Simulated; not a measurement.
# C_i (10-fold void) (−2) in a 128-atom cell of C (Fd-3m)

How does the lattice of C (Fd-3m) respond to C_i (10-fold void) at charge −2, and which states lie at the filling edge? The model is a cell of 128 host atoms with 1 C put in.

Calculated with an electronic-structure code; plane-wave PAW DFT, PBEsol; relaxation and single points of a defect supercell at fixed charge in a uniform background.

### Step 1. Starting point

The cell holds 129 atoms: 129 C. Its edges and angles: a = 10.052 Å, b = 10.052 Å, c = 10.052 Å, α = 60.0°, β = 60.0°, γ = 60.0°. It derives from C (space group Fd-3m). Nearest the centre at fractional (0.188, 0.688, 0.688): C129 at 0.00 Å, C63 at 1.54 Å, C31 at 1.54 Å, C61 at 1.54 Å, C55 at 1.54 Å, C56 at 1.78 Å, C62 at 1.78 Å, C32 at 1.78 Å. The cell carries charge −2.

Screening for the image-charge correction: ε∞ = 5.87, ε0 = 5.87, from a response run on this crystal (DFPT, PBEsol) at that run's own cell.

The cell's shortest repeat is 10.1 Å.

### Step 2. Relaxation, PBEsol

Each atom starts 0.05 Å or so off its site in a random direction: a symmetric start keeps its symmetry, and would miss off-centre moves and Jahn–Teller distortions. Forces are taken at one point at (¼, ¼, ¼). The cell holds 2 electrons more than the neutral one, with a uniform background that keeps it neutral on the whole.

Contents of qm2.relax/input.yaml:

```yaml
crystal:
  lattice:
    - [0.0, 7.107606, 7.107606]
    - [7.107606, 0.0, 7.107606]
    - [7.107606, 7.107606, 0.0]
  atoms:
    - { symbol: C, position: [0.0, 0.0, 0.0] }
    - { symbol: C, position: [0.0625, 0.0625, 0.0625] }
[... 2 atom lines left out ...]
    - { symbol: C, position: [0.0, 0.0, 0.5] }
    - { symbol: C, position: [0.0625, 0.0625, 0.5625] }
    - { symbol: C, position: [0.0, 0.0, 0.75] }
[... 9 atom lines left out ...]
    - { symbol: C, position: [0.0, 0.5, 0.0] }
    - { symbol: C, position: [0.0625, 0.5625, 0.0625] }
[... 3 atom lines left out ...]
    - { symbol: C, position: [0.0625, 0.5625, 0.5625] }
    - { symbol: C, position: [0.0, 0.5, 0.75] }
    - { symbol: C, position: [0.0625, 0.5625, 0.8125] }
    - { symbol: C, position: [0.0, 0.75, 0.0] }
[... 3 atom lines left out ...]
    - { symbol: C, position: [0.0, 0.75, 0.5] }
    - { symbol: C, position: [0.0625, 0.8125, 0.5625] }
    - { symbol: C, position: [0.0, 0.75, 0.75] }
    - { symbol: C, position: [0.0625, 0.8125, 0.8125] }
[... 2 atom lines left out ...]
    - { symbol: C, position: [0.25, 0.0, 0.25] }
[... 1 atom line left out ...]
    - { symbol: C, position: [0.25, 0.0, 0.5] }
[... 1 atom line left out ...]
    - { symbol: C, position: [0.25, 0.0, 0.75] }
[... 1 atom line left out ...]
    - { symbol: C, position: [0.25, 0.25, 0.0] }
[... 5 atom lines left out ...]
    - { symbol: C, position: [0.25, 0.25, 0.75] }
    - { symbol: C, position: [0.3125, 0.3125, 0.8125] }
    - { symbol: C, position: [0.25, 0.5, 0.0] }
    - { symbol: C, position: [0.3125, 0.5625, 0.0625] }
[... 2 atom lines left out ...]
    - { symbol: C, position: [0.25, 0.5, 0.5] }
    - { symbol: C, position: [0.3125, 0.5625, 0.5625] }
    - { symbol: C, position: [0.25, 0.5, 0.75] }
    - { symbol: C, position: [0.3125, 0.5625, 0.8125] }
    - { symbol: C, position: [0.25, 0.75, 0.0] }
[... 1 atom line left out ...]
    - { symbol: C, position: [0.25, 0.75, 0.25] }
    - { symbol: C, position: [0.3125, 0.8125, 0.3125] }
    - { symbol: C, position: [0.25, 0.75, 0.5] }
    - { symbol: C, position: [0.3125, 0.8125, 0.5625] }
    - { symbol: C, position: [0.25, 0.75, 0.75] }
    - { symbol: C, position: [0.3125, 0.8125, 0.8125] }
[... 14 atom lines left out ...]
    - { symbol: C, position: [0.5, 0.25, 0.75] }
[... 5 atom lines left out ...]
    - { symbol: C, position: [0.5, 0.5, 0.5] }
    - { symbol: C, position: [0.5625, 0.5625, 0.5625] }
    - { symbol: C, position: [0.5, 0.5, 0.75] }
[... 3 atom lines left out ...]
    - { symbol: C, position: [0.5, 0.75, 0.25] }
[... 1 atom line left out ...]
    - { symbol: C, position: [0.5, 0.75, 0.5] }
[... 1 atom line left out ...]
    - { symbol: C, position: [0.5, 0.75, 0.75] }
[... 7 atom lines left out ...]
    - { symbol: C, position: [0.75, 0.0, 0.75] }
[... 10 atom lines left out ...]
    - { symbol: C, position: [0.8125, 0.5625, 0.0625] }
[... 6 atom lines left out ...]
    - { symbol: C, position: [0.75, 0.75, 0.0] }
[... 5 atom lines left out ...]
    - { symbol: C, position: [0.75, 0.75, 0.75] }
    - { symbol: C, position: [0.8125, 0.8125, 0.8125] }
    - { symbol: C, position: [0.1875, 0.6875, 0.6875] }
  host:
    repeats: [4, 4, 4]
    atoms:
      - { symbol: C, position: [0.0, 0.0, 0.0] }
      - { symbol: C, position: [0.25, 0.25, 0.25] }
total_charge: -2
basis:
  ecutwfc: 420
  xc_grid: 2
hamiltonian:
  xc: pbesol
kpoints:
  mp_grid: { grid: [1, 1, 1], shift: [0.25, 0.25, 0.25] }
scf:
  occupations: { method: fixed }
  max_iter: 80
output:
  forces: true
  charged_corrections:
    epsilon: 5.87
    static_epsilon: 5.87
    defect_position: [0.1875, 0.6875, 0.6875]
relax:
  f_tol: 0.02
  max_steps: 80
  random_displacement: { amplitude: 0.05, seed: 6619 }
checkpoint:
  write: "../qm2.relax.run"
  compress: false
  write_wavefunctions: true
  write_every: 100000
```

Started as:

```
$ dft run input.yaml --threads 8 --pin off --max-ram 22609MiB --backend cpu --events-out ev --progress --plain --runs-dir out
```

Numbers of over 12 decimals in the logs are rounded to 6 here.

The program printed:

```text
[... repeated set-up lines and file paths are left out, and long positions are rounded to six places ...]
Engine: dft, aarch64-unknown-linux-gnu
Pseudopotentials: kind: paw
Pseudopotential: C, paw, valence charge 4, recommended cutoff 420 eV (normal), C.paw
Functional definition: PBEsol
  exchange = pbesol_x
  correlation = pbesol_c
Crystal: 129 atoms, lattice volume = 718.125 Å³
Basis set: ecut = 420 eV, 14163 PW (Γ), exchange–correlation on 144×144×144 points (8 copies of the dense FFT grid, shifted against one another)
Bands: 388, of which v1, the nominal top of the filled ones, is band 259 counted from 1 (258 counted from 0)
Symmetry: 1 space group operations
k-points: 1
Non-local potential: C, projectors of the file, l = 0: 2, l = 1: 2, l = 2: 1
PAW form: soft (Blöchl's): semilocal exchange-correlation on the pseudo side does not see the compensation charge
PAW frozen core: C, regenerated for the run's functional, and the local potential with it (the file was generated under x = pbe(κ = 0.804, μ = 0.219515), c = pbe(β = 0.066725))
PAW one-centre angular grid: C, 110 points (default); XC on 64 Gauss nodes
Initial density: superposition of atomic densities (neutral atoms scaled as one to the charged cell's electrons: chi_scale 0, normalization atom), corrected by the library's trained network
Initial wavefunctions: pseudopotential atomic-orbital guess
Functional: x = pbesol(κ = 0.804, μ = 0.123457), c = pbesol(β = 0.046)
SCF iter   1: F=—  HF=-31753.264940 eV  |F-HF|=—  |Δ(HF+E_count)|=         —  Δρ=3.55e-2  dr2=2.32e1  ethr=1.77e-3  ⟨swp⟩=5.0  Hψ=1314  notcnv=0  defer=123
preconditioner: auto → Resta (q_TF=auto, 2.584 Å⁻¹)  ε∞=4.4  [insulator: Δε(μ)=0.125 eV  Ē_g=17.034 eV  n_scr=180 (ndim 8)  ℏωp=31.5 eV  f_vac=0.000  ε∞_Penn≈4.4]
SCF iter   2: F=—  HF=-31750.241236 eV  |F-HF|=—  |Δ(HF+E_count)|=    3.02e0  Δρ=2.00e-2  dr2=6.38e0  ethr=1.77e-3  ⟨swp⟩=4.0  Hψ=672  notcnv=0  defer=126
SCF iter   3: F=—  HF=-31749.793945 eV  |F-HF|=—  |Δ(HF+E_count)|=   4.47e-1  Δρ=8.91e-3  dr2=1.28e0  ethr=1.23e-3  ⟨swp⟩=2.0  Hψ=401  notcnv=0  defer=119
SCF iter   4: F=—  HF=-31749.694173 eV  |F-HF|=—  |Δ(HF+E_count)|=   9.98e-2  Δρ=9.05e-3  dr2=7.80e-1  ethr=2.46e-4  ⟨swp⟩=2.0  Hψ=445  notcnv=0  defer=127
SCF iter   5: F=—  HF=-31749.680720 eV  |F-HF|=—  |Δ(HF+E_count)|=   1.35e-2  Δρ=6.72e-3  dr2=7.12e-1  ethr=1.51e-4  ⟨swp⟩=2.0  Hψ=266  notcnv=0  defer=126
SCF iter   6: F=—  HF=-31749.644375 eV  |F-HF|=—  |Δ(HF+E_count)|=   3.63e-2  Δρ=2.82e-3  dr2=1.32e-1  ethr=1.37e-4  ⟨swp⟩=2.0  Hψ=269  notcnv=0  defer=124
SCF iter   7: F=—  HF=-31749.636979 eV  |F-HF|=—  |Δ(HF+E_count)|=   7.40e-3  Δρ=1.08e-3  dr2=1.98e-2  ethr=2.55e-5  ⟨swp⟩=2.0  Hψ=270  notcnv=0  defer=127
SCF iter   8: F=—  HF=-31749.635451 eV  |F-HF|=—  |Δ(HF+E_count)|=   1.53e-3  Δρ=4.29e-4  dr2=3.25e-3  ethr=3.82e-6  ⟨swp⟩=2.0  Hψ=314  notcnv=0  defer=127
SCF iter   9: F=—  HF=-31749.634439 eV  |F-HF|=—  |Δ(HF+E_count)|=   1.01e-3  Δρ=2.28e-4  dr2=2.66e-4  ethr=6.27e-7  ⟨swp⟩=2.0  Hψ=391  notcnv=0  defer=123
SCF iter  10: F=—  HF=-31749.634424 eV  |F-HF|=—  |Δ(HF+E_count)|=   1.50e-5  Δρ=1.09e-4  dr2=6.44e-5  ethr=5.14e-8  ⟨swp⟩=2.0  Hψ=524  notcnv=0  defer=123
SCF iter  11: F=-31749.634419 eV  HF=-31749.634420 eV  |F-HF|=1.13e-6  |Δ(HF+E_count)|=   4.31e-6  Δρ=1.44e-5  dr2=1.80e-6  ethr=1.93e-9  ⟨swp⟩=3.0  Hψ=930  notcnv=0
SCF 1 converged in 11 iterations: F = -31749.634419 eV  dr2 = 1.80e-6
  greatest PAW one-centre occupation: 0.805 electrons in one spin orbital (limit 2), on the C atom at site 128 (counted from 0), in its partial waves of l = 0
relax step   1: F+E_penalty+E_count = -31749.63441887 eV  Δ(F+E_penalty+E_count) = +0.000e0 eV  max|allowed force component| = 8.236e0 eV/Å  Δτ_max = 0.0000 Å  (11 SCF iters, dr2 threshold 1.00e-5 eV, accepted)
[... the SCF cycles and remarks between the steps are left out from here to the last step ...]
relax step   2: F+E_penalty+E_count = -31757.62772351 eV  Δ(F+E_penalty+E_count) = -7.993e0 eV  max|allowed force component| = 5.310e0 eV/Å  Δτ_max = 0.0914 Å  (8 SCF iters, dr2 threshold 1.00e-4 eV, accepted)
relax step   3: F+E_penalty+E_count = -31762.28119011 eV  Δ(F+E_penalty+E_count) = -4.653e0 eV  max|allowed force component| = 6.837e0 eV/Å  Δτ_max = 0.2000 Å  (6 SCF iters, dr2 threshold 1.00e-4 eV, accepted)
relax step   4: F+E_penalty+E_count = -31764.26214812 eV  Δ(F+E_penalty+E_count) = -1.981e0 eV  max|allowed force component| = 6.218e0 eV/Å  Δτ_max = 0.2000 Å  (6 SCF iters, dr2 threshold 1.00e-4 eV, accepted)
relax step   5: F+E_penalty+E_count = -31766.47998767 eV  Δ(F+E_penalty+E_count) = -2.218e0 eV  max|allowed force component| = 4.321e0 eV/Å  Δτ_max = 0.1949 Å  (6 SCF iters, dr2 threshold 1.00e-4 eV, accepted)
relax step   6: F+E_penalty+E_count = -31768.27467695 eV  Δ(F+E_penalty+E_count) = -1.795e0 eV  max|allowed force component| = 3.372e0 eV/Å  Δτ_max = 0.1976 Å  (5 SCF iters, dr2 threshold 1.00e-4 eV, accepted)
relax step   7: F+E_penalty+E_count = -31769.47461090 eV  Δ(F+E_penalty+E_count) = -1.200e0 eV  max|allowed force component| = 2.257e0 eV/Å  Δτ_max = 0.2000 Å  (5 SCF iters, dr2 threshold 1.00e-4 eV, accepted)
relax step   8: F+E_penalty+E_count = -31769.62561348 eV  Δ(F+E_penalty+E_count) = -1.510e-1 eV  max|allowed force component| = 1.500e0 eV/Å  Δτ_max = 0.0694 Å  (5 SCF iters, dr2 threshold 1.00e-4 eV, accepted)
relax step   9: F+E_penalty+E_count = -31769.57483591 eV  Δ(F+E_penalty+E_count) = +5.078e-2 eV  max|allowed force component| = 1.818e0 eV/Å  Δτ_max = 0.0957 Å  (5 SCF iters, dr2 threshold 1.00e-4 eV, rejected (line search))
relax step  10: F+E_penalty+E_count = -31769.78315893 eV  Δ(F+E_penalty+E_count) = -1.575e-1 eV  max|allowed force component| = 3.358e-1 eV/Å  Δτ_max = 0.0404 Å  (7 SCF iters, accepted)
relax step  11: F+E_penalty+E_count = -31769.42450333 eV  Δ(F+E_penalty+E_count) = +3.587e-1 eV  max|allowed force component| = 2.945e0 eV/Å  Δτ_max = 0.1000 Å  (6 SCF iters, dr2 threshold 7.05e-6 eV, rejected (line search))
relax step  12: F+E_penalty+E_count = -31769.80367434 eV  Δ(F+E_penalty+E_count) = -2.052e-2 eV  max|allowed force component| = 1.715e-1 eV/Å  Δτ_max = 0.0131 Å  (7 SCF iters, accepted)
relax step  13: F+E_penalty+E_count = -31769.80608227 eV  Δ(F+E_penalty+E_count) = -2.408e-3 eV  max|allowed force component| = 1.512e-1 eV/Å  Δτ_max = 0.0063 Å  (4 SCF iters, dr2 threshold 1.84e-6 eV, accepted)
relax step  14: F+E_penalty+E_count = -31769.80684792 eV  Δ(F+E_penalty+E_count) = -7.657e-4 eV  max|allowed force component| = 6.968e-2 eV/Å  Δτ_max = 0.0047 Å  (3 SCF iters, dr2 threshold 5.96e-6 eV, accepted)
relax step  15: F+E_penalty+E_count = -31769.80740369 eV  Δ(F+E_penalty+E_count) = -5.558e-4 eV  max|allowed force component| = 5.520e-2 eV/Å  Δτ_max = 0.0075 Å  (4 SCF iters, dr2 threshold 1.03e-6 eV, accepted)
relax step  16: F+E_penalty+E_count = -31769.80756134 eV  Δ(F+E_penalty+E_count) = -1.576e-4 eV  max|allowed force component| = 2.546e-2 eV/Å  Δτ_max = 0.0036 Å  (4 SCF iters, dr2 threshold 6.47e-7 eV, accepted)
SCF iter   1: F=—  HF=-31769.808432 eV  |F-HF|=—  |Δ(HF+E_count)|=         —  Δρ=1.05e-4  dr2=5.94e-5  ethr=1.82e-7  ⟨swp⟩=5.0  Hψ=728  notcnv=0  defer=122
SCF iter   2: F=—  HF=-31769.807616 eV  |F-HF|=—  |Δ(HF+E_count)|=   8.17e-4  Δρ=5.07e-5  dr2=1.13e-5  ethr=1.15e-8  ⟨swp⟩=2.0  Hψ=405  notcnv=0  defer=120
SCF iter   3: F=—  HF=-31769.807612 eV  |F-HF|=—  |Δ(HF+E_count)|=   3.77e-6  Δρ=9.11e-6  dr2=4.35e-7  ethr=2.18e-9  ⟨swp⟩=3.0  Hψ=526  notcnv=0  defer=120
SCF iter   4: F=-31769.807612 eV  HF=-31769.807612 eV  |F-HF|=7.06e-9  |Δ(HF+E_count)|=   8.49e-8  Δρ=2.40e-6  dr2=2.80e-8  ethr=1.93e-11  ⟨swp⟩=5.0  Hψ=963  notcnv=0
SCF 17 converged in 4 iterations: F = -31769.807612 eV  dr2 = 2.80e-8
relax step  17: F+E_penalty+E_count = -31769.80761166 eV  Δ(F+E_penalty+E_count) = -5.032e-5 eV  max|allowed force component| = 7.312e-3 eV/Å  Δτ_max = 0.0018 Å  (4 SCF iters, accepted)
NSCF: frozen V_eff on 1 k-points
the band table was solved once a step of the walk had ended and its energy, with any forces and stress, was formed, with the checks that follow a solve (1762 applications of the Hamiltonian). They found nothing against the state; [...]
SCF converged after 4 iterations
Free energy (F): -31769.807612 eV
Harris-Foulkes:  -31769.807612 eV  (|F-HF|=7.06e-9)
Internal energy: -31769.807612 eV  (E = F + TS)
E sigma→0 (E₀):  -31769.807612 eV
Fermi energy:    16.590383 eV
--- Per-component energies (eV) ---
  E_band       = 2362.733458
  E_kinetic    = 12042.560610
  E_local      = -7941.996325  (includes V_loc(G=0)·N_el)
  E_nonlocal   = 3471.822458
  E_hartree    = 1758.492184
  E_xc         = -6289.793753
  E_vxc        = -7834.921354  (∫ρ·V_xc dr)
  E_paw        = -12311.597324  (= ΣΔE_a)
  E_vpaw       = -891.716393  (= ΣTr[D̂ρ^β])
  E_aug_tail   = 0.001134  (compensation charges beyond the density's cutoff)
  E_ewald      = -22502.018561
  E_core_change = 2.721965  (= ΣΔE_core)
  E_smearing   = -0.000000  (= −TS)
  E_closure    = -0.000000  (closes the sum)
  E_deformation_potential = -43.944979  (in the stress; not in F)
  Σ components = -31769.807612   (vs F -31769.807612, Δ=0.00e0)
--- Forces (eV/Å), atoms counted from 1 ---
  atom   1  C     -0.00041402    -0.00046233     0.00152471
  atom   2  C     -0.00054317     0.00032743    -0.00012539
  [... 21 atoms left out ...]
  atom  24  C      0.00065296    -0.00282206     0.00281593
  [... 5 atoms left out ...]
  atom  30  C     -0.00005094     0.00008383     0.00034306
  atom  31  C     -0.00087378     0.00379862     0.00077844
  atom  32  C     -0.00178620     0.00042930     0.00051688
  [... 22 atoms left out ...]
  atom  55  C     -0.00396902     0.00098584     0.00323348
  atom  56  C     -0.00097410    -0.00412391     0.00089461
  [... 4 atoms left out ...]
  atom  61  C     -0.00678691    -0.00110079     0.00029158
  atom  62  C      0.00019912    -0.00351021     0.00151480
  atom  63  C      0.00449580     0.00712655    -0.00336480
  [... 65 atoms left out ...]
  atom 129  C      0.00731204     0.00062657    -0.00475218
  max |Σ_I F_I| component: 7.91e-5 eV/Å
--- Charged-cell corrections in eV (Makov–Payne, q = -2.000 e, ε = 5.870) ---
  F (periodic)     = -31769.807612  (uncorrected; the corrections below are reported, never added to it)
  E_corr1          = +1.582401  (monopole, q²α_M/2εL)
  F Makov-Payne    = -31768.225210  (F + E_corr1; no measured alignment; for a localised charge, not one spread in a band: unchecked)
  no potential alignment in this run, which stands beside a crystal: run the host's input off dft write-host-input, and read the two finished runs by dft place-levels (neither reads a slab, a wire or a sheet, whose cell leaves a vacuum)
--- Band table (eV) ---
  k-point 0: bands = ["-8.1370", "-7.2779", "-6.7640", "-6.7132", [... 380 left out ...] "24.4582", "24.4865", "24.5097", "24.5537"]
--- Relaxed structure (17 steps of the walk, 15 accepted, 0 SCFs on fresh bases) ---
  F+E_penalty+E_count = -31769.80761166 eV   max|allowed force component| = 7.312e-3 eV/Å
  atoms:
    - { symbol: C, position: [0.001024, -0.001132, -0.000150] }
    - { symbol: C, position: [0.062759, 0.061812, 0.063279] }
    [... 21 atoms left out ...]
    - { symbol: C, position: [0.063838, 0.556880, 0.814474] }
    [... 5 atoms left out ...]
    - { symbol: C, position: [0.052022, 0.830601, 0.555021] }
    - { symbol: C, position: [-0.004538, 0.751905, 0.748327] }
    - { symbol: C, position: [0.061888, 0.809143, 0.807810] }
    [... 22 atoms left out ...]
    - { symbol: C, position: [0.253164, 0.471410, 0.768042] }
    - { symbol: C, position: [0.315868, 0.550330, 0.816775] }
    [... 4 atoms left out ...]
    - { symbol: C, position: [0.232176, 0.804480, 0.475632] }
    - { symbol: C, position: [0.312843, 0.835798, 0.548134] }
    - { symbol: C, position: [0.245441, 0.721766, 0.715409] }
    [... 65 atoms left out ...]
    - { symbol: C, position: [0.268305, 0.665304, 0.596497] }
```

Elapsed: 2.3 min, on 8 threads of Arm Neoverse V2, shared host; peak memory 1.9 GiB.

Relaxation path:

```csv
step,energy less that of the first step (eV),largest force component (eV/Å)
1,0.0000,8.2359
2,-7.9933,5.3103
3,-12.6468,6.8373
4,-14.6277,6.2181
5,-16.8456,4.3213
6,-18.6403,3.3725
7,-19.8402,2.2568
8,-19.9912,1.4998
9,-19.9404,1.8177
10,-20.1487,0.3358
11,-19.7901,2.9447
12,-20.1693,0.1715
13,-20.1717,0.1512
14,-20.1724,0.0697
15,-20.1730,0.0552
16,-20.1731,0.0255
17,-20.1732,0.0073
```

Relaxation steps 9, 11 were tried and not accepted.

The atoms that moved most (Å, from the sites as typed, ahead of the random displacement, the mean shift of all atoms taken out):

```csv
atom,dx,dy,dz,length
C129,-0.800,-0.078,0.415,0.905
C63,-0.442,-0.283,-0.235,0.575
C61,0.218,-0.305,0.259,0.456
C54,-0.147,0.247,-0.224,0.364
C55,-0.071,0.146,-0.182,0.244
C62,0.068,-0.105,0.166,0.208
C30,0.080,-0.133,0.053,0.164
C48,-0.028,0.092,-0.103,0.141
```

The largest force component ends at 0.0073 eV/Å, within the tolerance of 0.02 eV/Å. The energy fell by 20.17 eV, counted from the randomly displaced start.

Neighbours of C129 at the end:

```csv
atom,distance (Å)
C54,1.333
C61,1.341
C63,1.441
C62,1.758
C55,1.862
C30,2.065
C56,2.101
C85,2.230
```

Among the bonds that opened: C63–C64 1.54 to 2.22 Å; C54–C61 1.54 to 2.35 Å.

Among the atoms that came to bonding distance: C54–C129 1.33 Å (from 1.78).

(Part 1 of 2 ends here.)

[Logs are printed without paths, hosts, clocks, repeated set-up lines and the standing remarks that a program may print on its own settings, such as how far it seeks lower states.]

[Hosts, paths, dates, database ids (printed as entryN), source tags and the programs' standing remarks are cut or masked in the printed files.]

[A defect's name tells the site on which it was built; relaxed atoms can leave that site.]

[For some hosts the program warned that the k-mesh of the response run may be too coarse for force constants and the static dielectric constant; such warnings are not shown here.]
